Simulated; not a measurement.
**Magnetic state of Fe2C from several starts**

Aim: find out whether Fe2C carries moments, and which collinear order costs least.

Program: an electronic-structure code. Level of theory: r²SCAN; plane-wave spin-polarised DFT, collinear, default PAW files, self-consistent single point. Results are calculated unless marked as measured.

In doubt: warnings of the run leave room for a lower electronic state (step 5), so energies may not be the lowest and differences between runs may mislead; couplings from runs with rigid moments are approximate, which bears on exchange couplings and what follows from them.

**1. The starting structure**

It takes space group Pnnm (No. 58, orthorhombic). The conventional cell has a = 4.271 Å, b = 4.722 Å, c = 2.835 Å, α = 90.00°, β = 90.00°, γ = 90.00°. Nearest to Fe lie 3 C at 1.92 to 1.94 Å. Nearest to C lie 6 Fe at 1.92 to 1.94 Å. Farther neighbours are not listed.

**2. Order 1, typed as ferro ++++**

The first start has every moment pointing the same way.

input.yaml

```yaml
crystal:
  lattice:
    - [4.271, 0.0, 0.0]
    - [0.0, 4.722, 0.0]
    - [0.0, 0.0, 2.835]
  atoms:
    - { symbol: Fe, position: [0.252951, 0.658748, 0.0], spin: 2.8 }
    - { symbol: Fe, position: [0.747049, 0.341252, 0.0], spin: 2.8 }
    - { symbol: Fe, position: [0.247049, 0.158748, 0.5], spin: 2.8 }
    - { symbol: Fe, position: [0.752951, 0.841252, 0.5], spin: 2.8 }
    - { symbol: C, position: [0.0, 0.0, 0.0] }
    - { symbol: C, position: [0.5, 0.5, 0.5] }
magnetization:
  spin_polarized: true
kpoints:
  mp_grid: { grid: [8, 8, 12] }
hamiltonian:
  xc: r2scan
scf:
  occupations: { method: fermi_dirac, width: 0.05 }
checkpoint:
  write: ground.run
  compress: false
  write_wavefunctions: false
  write_every: 100000
```

Launch:

```bash
> dft run input.yaml --threads 4 --pin off --max-ram 8192MiB --backend cpu --events-out ev --progress --plain --runs-dir out
```

Numbers of over 12 decimals in the logs are rounded to 6 here.

Log:

```text
Engine: dft, aarch64-unknown-linux-gnu
Pseudopotentials: kind: paw
Pseudopotential: Fe, paw, valence charge 16, recommended cutoff 500 eV (meta_gga), Fe.paw
Pseudopotential: C, paw, valence charge 4, recommended cutoff 500 eV (meta_gga), C.paw
Functional definition: r2SCAN
  parameter k0 = 0.174
  parameter k1 = 0.065
  parameter a1 = 4.9479
  exchange = r2scan_x(k0 = k0, k1 = k1, a1 = a1)
  correlation = r2scan_c
Crystal: 6 atoms, lattice volume = 57.175 Å³
Basis set: ecut = 500 eV, 1449 PW (Γ), exchange–correlation on 128×144×96 points (64 copies of the dense FFT grid, shifted against one another)
Bands: 50, of which v1, the nominal top of the filled ones, is band 36 counted from 1 (35 counted from 0)
Symmetry: 8 space group operations
Space group: Pnnm (ITA 58), of the structure as read, at distance tolerance 3.9e-5 Å
Magnetic group: BNS 58.393 (UNI 491), of the structure as read, at distance tolerance 3.9e-5 Å
k-points: 175 of 768
Non-local potential: Fe, projectors of the file, l = 0: 3, l = 1: 2, l = 2: 3, l = 3: 1
Non-local potential: C, projectors of the file, l = 0: 2, l = 1: 2, l = 2: 1
PAW form: soft (Blöchl's): semilocal exchange-correlation on the pseudo side does not see the compensation charge
PAW frozen core: Fe, regenerated for the run's functional (the file was generated under x = pbe(κ = 0.804, μ = 0.219515), c = pbe(β = 0.066725))
PAW frozen core: C, regenerated for the run's functional (the file was generated under x = pbe(κ = 0.804, μ = 0.219515), c = pbe(β = 0.066725))
PAW one-centre angular grid: Fe, 590 points (default); XC on 160 Gauss nodes
PAW one-centre angular grid: C, 302 points (default); XC on 239 of its mesh's 2573 points in the sphere
Initial density: superposition of atomic densities (chi_scale 0.1, normalization cell, long waves kept (reshape's long-wave potential 0.00 eV rms))
Starting moments: Σ|m| = 11.2 μB on 4 of 6 sites
Initial wavefunctions: pseudopotential atomic-orbital guess
Functional: x = r2scan, c = r2scan; τ floored in thin density (d = 2e-4 eV/Å³)
SCF iter   1: F=—  HF=-18444.586300 eV  |F-HF|=—  |Δ(HF+E_count)|=         —  Δρ=7.95e-2 (↑5.76e-2 ↓7.95e-2)  dr2=1.02e1  dr2_τ=2.85e-1  dr2_m=3.20e-1  M=9.750 μB ∫|m|=10.486 μB  β_m=1.00  ethr=3.10e-3  ⟨swp⟩=5.7  Hψ=58074  notcnv=0  defer=6
Mixer restart at iter 1: flushing history
preconditioner: auto → Kerker (q_TF=auto, 2.835 Å⁻¹)  [metal: Δε(μ)=0.003 eV  Ē_g=9.737 eV  σ=0.050 eV  W_gap=0.01  n_scr=20 (ndim 8)  ℏωp=31.1 eV  f_vac=0.000  D(μ)=4.48/eV (n_scr^D=54)]
spin=Collinear: Kerker preconditioning applied to the charge; magnetization (m = ρ↑ − ρ↓) channel mixes plain (no charge-response kernel on spin).
SCF iter   2: F=—  HF=-18442.883127 eV  |F-HF|=—  |Δ(HF+E_count)|=    1.70e0  Δρ=2.96e-2 (↑2.60e-2 ↓2.96e-2)  dr2=2.21e0  dr2_τ=2.89e-2  dr2_m=1.92e-2  M=9.263 μB ∫|m|=10.547 μB  β_m=1.00  ethr=3.10e-3  ⟨swp⟩=3.0  Hψ=33365  notcnv=0  defer=1190  κ⁻¹=1.0e0(r=1)
SCF iter   3: F=—  HF=-18443.525075 eV  |F-HF|=—  |Δ(HF+E_count)|=   6.42e-1  Δρ=2.03e-2 (↑1.12e-2 ↓2.03e-2)  dr2=3.42e-1  dr2_τ=8.00e-3  dr2_m=3.76e-2  M=8.728 μB ∫|m|=10.341 μB  β_m=1.00  ethr=3.07e-3  ⟨swp⟩=2.0  Hψ=22003  notcnv=0  defer=1209  κ⁻¹=5.4e-2(r=2)
SCF iter   4: F=—  HF=-18444.501458 eV  |F-HF|=—  |Δ(HF+E_count)|=   9.76e-1  Δρ=1.43e-2 (↑7.82e-3 ↓1.43e-2)  dr2=1.68e-1  dr2_τ=3.13e-3  dr2_m=1.68e-2  M=8.435 μB ∫|m|=10.079 μB  β_m=1.00  ethr=4.75e-4  ⟨swp⟩=3.4  Hψ=32742  notcnv=0  defer=1156  κ⁻¹=7.2e-3(r=3)
SCF iter   5: F=—  HF=-18445.526564 eV  |F-HF|=—  |Δ(HF+E_count)|=         —  Δρ=1.33e-2 (↑8.78e-3 ↓1.33e-2)  dr2=6.69e-2  dr2_τ=9.08e-4  dr2_m=4.73e-2  M=7.811 μB ∫|m|=9.347 μB  β_m=1.00  ethr=2.34e-4  ⟨swp⟩=3.0  Hψ=35814  notcnv=0  defer=1164
Mixer restart at iter 5: flushing history
SCF iter   6: F=—  HF=-18445.547064 eV  |F-HF|=—  |Δ(HF+E_count)|=   2.05e-2  Δρ=7.26e-3 (↑4.45e-3 ↓7.26e-3)  dr2=6.14e-2  dr2_τ=3.59e-4  dr2_m=3.13e-3  M=7.771 μB ∫|m|=9.247 μB  β_m=1.00  ethr=9.29e-5  ⟨swp⟩=1.8  Hψ=21119  notcnv=0  defer=1163  κ⁻¹=1.0e0(r=1)
SCF iter   7: F=—  HF=-18445.622441 eV  |F-HF|=—  |Δ(HF+E_count)|=   7.54e-2  Δρ=5.16e-3 (↑3.70e-3 ↓5.16e-3)  dr2=3.95e-2  dr2_τ=2.13e-4  dr2_m=7.46e-4  M=7.739 μB ∫|m|=9.164 μB  β_m=1.00  ethr=8.52e-5  ⟨swp⟩=2.3  Hψ=21741  notcnv=0  defer=1387  κ⁻¹=8.3e-2(r=2)
SCF iter   8: F=—  HF=-18445.675898 eV  |F-HF|=—  |Δ(HF+E_count)|=   5.35e-2  Δρ=2.17e-3 (↑1.34e-3 ↓2.17e-3)  dr2=2.66e-3  dr2_τ=7.95e-5  dr2_m=3.71e-4  M=7.637 μB ∫|m|=8.937 μB  β_m=1.00  ethr=5.49e-5  ⟨swp⟩=2.3  Hψ=33840  notcnv=0  defer=1387  κ⁻¹=1.9e-3(r=3)
[...]
SCF iter  11: F=—  HF=-18445.695160 eV  |F-HF|=—  |Δ(HF+E_count)|=   6.56e-5  Δρ=3.01e-4 (↑3.01e-4 ↓2.89e-4)  dr2=1.49e-4  dr2_τ=1.28e-6  dr2_m=6.73e-6  M=7.674 μB ∫|m|=9.027 μB  β_m=1.00  ethr=7.30e-7  ⟨swp⟩=2.0  Hψ=29336  notcnv=0  defer=1416  κ⁻¹=2.9e-4(r=6)
SCF iter  12: F=—  HF=-18445.695442 eV  |F-HF|=—  |Δ(HF+E_count)|=   2.82e-4  Δρ=1.91e-4 (↑1.67e-4 ↓1.91e-4)  dr2=2.47e-5  dr2_τ=8.88e-7  dr2_m=4.98e-6  M=7.667 μB ∫|m|=9.010 μB  β_m=1.00  ethr=2.07e-7  ⟨swp⟩=2.0  Hψ=30173  notcnv=0  defer=1416  κ⁻¹=6.8e-5(r=7)
SCF iter  13: F=—  HF=-18445.695491 eV  |F-HF|=—  |Δ(HF+E_count)|=   4.84e-5  Δρ=8.75e-5 (↑8.75e-5 ↓6.24e-5)  dr2=7.14e-6  dr2_τ=6.40e-8  dr2_m=3.00e-7  M=7.667 μB ∫|m|=9.012 μB  β_m=1.00  ethr=3.44e-8  ⟨swp⟩=2.0  Hψ=30441  notcnv=0  defer=1414  κ⁻¹=9.6e-6(r=8)
SCF iter  14: F=—  HF=-18445.695510 eV  |F-HF|=—  |Δ(HF+E_count)|=   1.89e-5  Δρ=4.77e-5 (↑4.74e-5 ↓4.77e-5)  dr2=3.26e-6  dr2_τ=3.02e-8  dr2_m=6.08e-8  M=7.667 μB ∫|m|=9.014 μB  β_m=1.00  ethr=9.92e-9  ⟨swp⟩=2.0  Hψ=22211  notcnv=0  defer=1414  κ⁻¹=5.7e-6(r=8)
SCF iter  15: F=—  HF=-18445.695522 eV  |F-HF|=—  |Δ(HF+E_count)|=   1.26e-5  Δρ=3.80e-5 (↑3.80e-5 ↓3.23e-5)  dr2=1.60e-6  dr2_τ=1.74e-8  dr2_m=7.40e-8  M=7.667 μB ∫|m|=9.015 μB  β_m=1.00  ethr=4.53e-9  ⟨swp⟩=2.0  Hψ=30142  notcnv=0  defer=1414  κ⁻¹=2.3e-6(r=8)
SCF iter  16: F=—  HF=-18445.695525 eV  |F-HF|=—  |Δ(HF+E_count)|=   3.08e-6  Δρ=1.78e-5 (↑1.78e-5 ↓1.46e-5)  dr2=3.34e-7  dr2_τ=3.30e-9  dr2_m=6.83e-9  M=7.668 μB ∫|m|=9.015 μB  β_m=1.00  ethr=2.22e-9  ⟨swp⟩=2.0  Hψ=30173  notcnv=0  defer=1414  κ⁻¹=5.4e-5(r=8)
SCF iter  17: F=—  HF=-18445.695526 eV  |F-HF|=—  |Δ(HF+E_count)|=   5.06e-7  Δρ=8.91e-6 (↑8.91e-6 ↓8.86e-6)  dr2=4.78e-8  dr2_τ=2.38e-9  dr2_m=8.66e-9  M=7.668 μB ∫|m|=9.015 μB  β_m=1.00  ethr=4.64e-10  ⟨swp⟩=2.0  Hψ=24085  notcnv=0  defer=1414  κ⁻¹=1.6e-5(r=8)
SCF iter  18: F=—  HF=-18445.695528 eV  |F-HF|=—  |Δ(HF+E_count)|=   1.89e-6  Δρ=4.73e-6 (↑4.37e-6 ↓4.73e-6)  dr2=1.76e-8  dr2_τ=4.58e-10  dr2_m=1.34e-9  M=7.668 μB ∫|m|=9.015 μB  β_m=1.00  ethr=6.64e-11  ⟨swp⟩=2.0  Hψ=30201  notcnv=0  defer=1414  κ⁻¹=7.7e-6(r=8)
SCF iter  19: F=—  HF=-18445.695528 eV  |F-HF|=—  |Δ(HF+E_count)|=   3.43e-7  Δρ=2.76e-6 (↑2.25e-6 ↓2.76e-6)  dr2=6.97e-9  dr2_τ=7.91e-11  dr2_m=1.86e-10  M=7.668 μB ∫|m|=9.015 μB  β_m=1.00  ethr=2.45e-11  ⟨swp⟩=2.0  Hψ=30199  notcnv=0  defer=1414  κ⁻¹=9.1e-6(r=8)
SCF iter  20: F=-18445.695528 eV  HF=-18445.695528 eV  |F-HF|=1.35e-9  |Δ(HF+E_count)|=   1.06e-9  Δρ=1.89e-6 (↑1.43e-6 ↓1.89e-6)  dr2=3.97e-9  dr2_τ=5.06e-11  dr2_m=7.72e-11  M=7.668 μB ∫|m|=9.015 μB  ethr=9.68e-12  ⟨swp⟩=1.0  Hψ=48881  notcnv=0
SCF 1 converged in 20 iterations: F = -18445.695528 eV  dr2 = 3.97e-9
  greatest PAW one-centre occupation: 1.004 electrons in one spin orbital (limit 2), on the Fe atom at site 3 (counted from 0), in its partial waves of l = 1
this state was not tested for a lower state beside it, because the mixer in use, unlike msr1, does not test its closes by its own steps (another_mixer; see scf.mixing.algorithm and scf.lower_state_search)
SCF converged after 20 iterations
Magnetization: 7.6678 μB (39.8339 up, 32.1661 down)
Absolute magnetization: 9.0152 μB (∫|ρ↑−ρ↓|, with the PAW one-centre terms)
Spin contamination: 0.2393 ħ² per cell (⟨S²⟩ above its minimum at these occupations)
Per-site moments (μB) at R_I (Å): [(1.943529, 0.791801), (1.943529, 0.791801), (1.943529, 0.791801), (1.943529, 0.791801), (-0.168075, 0.791801), (-0.168075, 0.791801)]
Free energy (F): -18445.695528 eV
Harris-Foulkes:  -18445.695528 eV  (|F-HF|=1.35e-9)
Internal energy: -18445.667347 eV  (E = F + TS)
E sigma→0 (E₀):  -18445.681437 eV
Entropy (-TS):   -0.028182 eV (-4.697 meV/atom)
Fermi energy:    17.973374 eV
--- Per-component energies (eV) ---
  E_band       = -957.683432
  E_kinetic    = 1585.333035
  E_local      = -8960.521185  (includes V_loc(G=0)·N_el)
  E_nonlocal   = 932.825856
  E_hartree    = 3760.125255
  E_xc         = -550.260757
  E_vxc        = -807.186643  (∫ρ·V_xc dr)
  E_paw        = -5708.256158  (= ΣΔE_a)
  E_vpaw       = -1283.962388  (= ΣTr[D̂ρ^β])
  E_aug_tail   = 0.001030  (compensation charges beyond the density's cutoff)
  E_vtau       = 55.580675  (kinetic-family band-sum trace: ∫τ·v_τ [+ j·A + Jᵃ·Aᵃ] dr)
  E_ewald      = -9503.706976
  E_core_change = -1.207447  (= ΣΔE_core)
  E_smearing   = -0.028182  (= −TS)
  E_closure    = 0.000000  (closes the sum)
  Σ components = -18445.695528   (vs F -18445.695528, Δ=0.00e0)
```

Run time: 60 s. Hardware: 4 threads of Arm Neoverse V2, shared host; peak memory 1.2 GiB.

The column dr2 measures how far the density is from self-consistency, as an energy; F and HF (Harris–Foulkes) agree once it is small.

Site moment by atom:

```
atom  site moment (μB)
 Fe1              1.94
 Fe2              1.94
 Fe3              1.94
 Fe4              1.94
  C5             -0.17
  C6             -0.17
```

The run ends ferromagnetic, with moments up to 1.94 μB.

**3. Run 2 (antiferro +−−+)**

Opposed moments come next; the k mesh has the same density, so that energies compare.

input.yaml, the sections that differ from step 2:

```yaml
crystal:
  lattice:
    - [4.271, 0.0, 0.0]
    - [0.0, 4.722, 0.0]
    - [0.0, 0.0, 2.835]
  atoms:
    - { symbol: Fe, position: [0.252951, 0.658748, 0.0], spin: 2.8 }
    - { symbol: Fe, position: [0.747049, 0.341252, 0.0], spin: -2.8 }
    - { symbol: Fe, position: [0.247049, 0.158748, 0.5], spin: -2.8 }
    - { symbol: Fe, position: [0.752951, 0.841252, 0.5], spin: 2.8 }
    - { symbol: C, position: [0.0, 0.0, 0.0] }
    - { symbol: C, position: [0.5, 0.5, 0.5] }
# magnetization, kpoints, hamiltonian, scf, checkpoint: as in step 2
```

Log:

```text
[...]
Crystal: 6 atoms, lattice volume = 57.175 Å³
Basis set: ecut = 500 eV, 1449 PW (Γ), exchange–correlation on 128×144×96 points (64 copies of the dense FFT grid, shifted against one another)
Bands: 50, of which v1, the nominal top of the filled ones, is band 36 counted from 1 (35 counted from 0)
Symmetry: 4 space group operations
[...]
k-points: 175 of 768 (time reversal used)
[...]
Starting moments: Σ|m| = 11.2 μB on 4 of 6 sites
Starting magnetic order: antiferromagnet; an inversion exchanges its spin sublattices: spin-degenerate at every k-point
[...]
SCF iter   1: F=—  HF=-18444.297629 eV  |F-HF|=—  |Δ(HF+E_count)|=         —  Δρ=7.03e-2 (↑7.03e-2 ↓7.03e-2)  dr2=1.08e1  dr2_τ=3.03e-1  dr2_m=3.73e-1  M=0.000 μB ∫|m|=10.901 μB  β_m=0.30  ethr=3.10e-3  ⟨swp⟩=5.5  Hψ=58509  notcnv=0  defer=140
[...]
SCF iter  19: F=-18445.252535 eV  HF=-18445.252535 eV  |F-HF|=1.06e-8  |Δ(HF+E_count)|=   8.77e-8  Δρ=2.82e-6 (↑2.82e-6 ↓2.82e-6)  dr2=8.48e-9  dr2_τ=5.33e-11  dr2_m=9.17e-10  M=0.000 μB ∫|m|=9.188 μB  ethr=4.62e-11  ⟨swp⟩=3.0  Hψ=38074  notcnv=0
SCF 1 converged in 19 iterations: F = -18445.252535 eV  dr2 = 8.48e-9
[...]
SCF converged after 19 iterations
Magnetization: 0.0000 μB (36.0000 up, 36.0000 down)
Absolute magnetization: 9.1872 μB (∫|ρ↑−ρ↓|, with the PAW one-centre terms)
[...]
Per-site moments (μB) at R_I (Å): [(2.000618, 0.791801), (-2.000618, 0.791801), (-2.000618, 0.791801), (2.000618, 0.791801), (-1.4142960437582212e-9, 0.791801), (-1.414296178062224e-9, 0.791801)]
Free energy (F): -18445.252535 eV
[...]
Internal energy: -18445.242041 eV  (E = F + TS)
E sigma→0 (E₀):  -18445.247288 eV
Entropy (-TS):   -0.010494 eV (-1.749 meV/atom)
Fermi energy:    17.955780 eV
[...]
```

Run time: 1.7 min. Hardware: 4 threads; peak memory 1.1 GiB.

Site moment by atom:

```
atom  site moment (μB)
 Fe1              2.00
 Fe2             -2.00
 Fe3             -2.00
 Fe4              2.00
  C5              0.00
  C6              0.00
```

The run ends antiferromagnetic, with moments up to 2.00 μB, 73.8 meV an atom above the first run in free energy.

**4. Start 3: antiferro ++−−**

The density is converged from the given moments; the state reached depends on that start.

input.yaml, the sections that differ from step 3:

```yaml
crystal:
  lattice:
    - [4.271, 0.0, 0.0]
    - [0.0, 4.722, 0.0]
    - [0.0, 0.0, 2.835]
  atoms:
    - { symbol: Fe, position: [0.252951, 0.658748, 0.0], spin: 2.8 }
    - { symbol: Fe, position: [0.747049, 0.341252, 0.0], spin: 2.8 }
    - { symbol: Fe, position: [0.247049, 0.158748, 0.5], spin: -2.8 }
    - { symbol: Fe, position: [0.752951, 0.841252, 0.5], spin: -2.8 }
    - { symbol: C, position: [0.0, 0.0, 0.0] }
    - { symbol: C, position: [0.5, 0.5, 0.5] }
# magnetization, kpoints, hamiltonian, scf, checkpoint: as in step 3
```

Log:

```text
[...]
Crystal: 6 atoms, lattice volume = 57.175 Å³
Basis set: ecut = 500 eV, 1449 PW (Γ), exchange–correlation on 128×144×96 points (64 copies of the dense FFT grid, shifted against one another)
Bands: 50, of which v1, the nominal top of the filled ones, is band 36 counted from 1 (35 counted from 0)
Symmetry: 4 space group operations
[...]
k-points: 238 of 768
[...]
Per-site moments (μB) at R_I (Å): [(2.079671, 0.791801), (2.079671, 0.791801), (-2.079670, 0.791801), (-2.079670, 0.791801), (0.048259, 0.791801), (-0.048260, 0.791801)]
Free energy (F): -18445.387117 eV
[...]
Internal energy: -18445.362764 eV  (E = F + TS)
E sigma→0 (E₀):  -18445.374940 eV
Entropy (-TS):   -0.024353 eV (-4.059 meV/atom)
Fermi energy:    17.800384 eV
[...]
[key lines of the parts left out:]
SCF converged after 18 iterations
Magnetization: 0.0000 μB (36.0000 up, 36.0000 down)
```

It took 77 s on 4 threads; peak memory 1.5 GiB; 5 min of CPU time.

Site moment by atom:

```
atom  site moment (μB)
 Fe1              2.08
 Fe2              2.08
 Fe3             -2.08
 Fe4             -2.08
  C5              0.05
  C6             -0.05
```

The run ends antiferromagnetic, with moments up to 2.08 μB, 51.4 meV an atom above the first run in free energy.

**5. Start 4: antiferro q=(0,1/2,0) +−+−−+−+**

Wavevectors q are in fractions of the reciprocal vectors of the first cell as typed.

This order needs a doubled cell of 12 atoms.

input.yaml

```yaml
crystal:
  lattice:
    - [4.271, 0.0, 0.0]
    - [0.0, 9.444, 0.0]
    - [0.0, 0.0, 2.835]
  atoms:
    - { symbol: Fe, position: [0.252951, 0.329374, 0.0], spin: 2.8 }
    - { symbol: Fe, position: [0.252951, 0.829374, 0.0], spin: -2.8 }
    - { symbol: Fe, position: [0.747049, 0.170626, 0.0], spin: 2.8 }
    - { symbol: Fe, position: [0.747049, 0.670626, 0.0], spin: -2.8 }
    - { symbol: Fe, position: [0.247049, 0.079374, 0.5], spin: -2.8 }
    - { symbol: Fe, position: [0.247049, 0.579374, 0.5], spin: 2.8 }
    - { symbol: Fe, position: [0.752951, 0.420626, 0.5], spin: -2.8 }
    - { symbol: Fe, position: [0.752951, 0.920626, 0.5], spin: 2.8 }
    - { symbol: C, position: [0.0, 0.0, 0.0] }
    - { symbol: C, position: [0.0, 0.5, 0.0] }
    - { symbol: C, position: [0.5, 0.25, 0.5] }
    - { symbol: C, position: [0.5, 0.75, 0.5] }
magnetization:
  spin_polarized: true
kpoints:
  mp_grid: { grid: [8, 4, 12] }
hamiltonian:
  xc: r2scan
scf:
  occupations: { method: fermi_dirac, width: 0.05 }
checkpoint:
  write: ground.run
  compress: false
  write_wavefunctions: false
  write_every: 100000
```

Log:

```text
[...]
Crystal: 12 atoms, lattice volume = 114.351 Å³
Basis set: ecut = 500 eV, 2875 PW (Γ), exchange–correlation on 128×288×96 points (64 copies of the dense FFT grid, shifted against one another)
Bands: 100, of which v1, the nominal top of the filled ones, is band 72 counted from 1 (71 counted from 0)
Symmetry: 4 space group operations
[...]
k-points: 126 of 384
[...]
Free energy (F): -36890.654978 eV
[...]
Internal energy: -36890.614195 eV  (E = F + TS)
E sigma→0 (E₀):  -36890.634586 eV
Entropy (-TS):   -0.040782 eV (-3.399 meV/atom)
Fermi energy:    17.826613 eV
[...]
[key lines of the parts left out:]
SCF converged after 24 iterations
Magnetization: 0.0000 μB (72.0000 up, 72.0000 down)
```

Run time: 2.7 min. Hardware: 4 threads; peak memory 2.6 GiB.

The run ends antiferromagnetic, with moments up to 2.11 μB, 61.3 meV an atom above the first run in free energy.

**6. Ranking**

Lowest of the starts tried; no proof of the ground state. Ranking, by row:

```
                   typed order        final state  order kept  energy over the lowest (meV an atom)  energy (meV a magnetic atom)  largest moment (μB)  net moment (μB a cell)  atoms
                    ferro ++++      ferromagnetic         yes                                     0                             0                1.944                   7.668      6
                antiferro ++--  antiferromagnetic         yes                                  51.4                          77.1                 2.08                       0      6
antiferro q=(0,1/2,0) +-+--+-+  antiferromagnetic         yes                                 61.34                         92.01                2.107                       0     12
                antiferro +--+  antiferromagnetic         yes                                 73.83                         110.7                2.001                       0      6
```

**7. Check by the couplings**

Couplings from a run on the lowest state (rigid moments), the nearest shells, then any above a tenth of the largest J:

```
 pair  distance (Å)  mean J (meV)  range within the shell (meV)
Fe–Fe          2.59         -9.48                             0
Fe–Fe          2.63          42.4                             0
Fe–Fe          2.70          6.48                             0
Fe–Fe          2.75          14.2                             0
Fe–Fe          2.83          5.30                             0
Fe–Fe          3.84          1.81                             0
Fe–Fe          3.85         -1.84                             0
Fe–Fe          3.87        -0.584                             0
Fe–Fe          3.88          5.44                             0
```

With E = −Σ J e·e over ordered pairs, summed pair by pair out to 6.87 Å, the orders cost (meV a magnetic atom):

```
                   typed order  self-consistent  from the couplings
                    ferro ++++              0.0                 0.0
                antiferro ++--             77.1               180.5
antiferro q=(0,1/2,0) +-+--+-+             92.0               158.5
                antiferro +--+            110.7               192.0
```

**8. What came out**

```
lowest state found                : ferromagnetic (typed ferro ++++)
largest site moment in that state : 1.94 μB
net moment a cell in that state   : 7.67 μB
next state                        : antiferromagnetic, 77.1 meV a magnetic atom higher
```

**Reading.** Of the runs that finished, the ferromagnetic state from the start «ferro ++++» lies lowest, with moments up to 1.94 μB, 77 meV a magnetic atom below the next, an antiferromagnetic state. The couplings rank the orders otherwise than the self-consistent runs; why was not tested.

**Limits.** Only free energies at a smearing of 0.05 eV are compared; with states at the Fermi level the differences shift at zero width. Only 4 distinct end states were reached, which is no proof of the ground state: further patterns and wavevectors are not in the ranking. The cell is a database entry; whether it is the phase that this substance takes at low temperature was not checked, so the results belong to this structure alone.

[Logs and program files are shortened in this print: banners, set-up blocks, solver, clock and traceback lines can be left out without a mark of their own.]

[Logs are printed without paths, hosts, clocks, repeated set-up lines and the standing remarks that a program may print on its own settings, such as how far it seeks lower states.]

[Hosts, paths, dates, database ids (printed as entryN), source tags and the programs' standing remarks are cut or masked in the printed files.]

[Where a cell is said to come from a database of computed structures, the database is the Materials Project.]
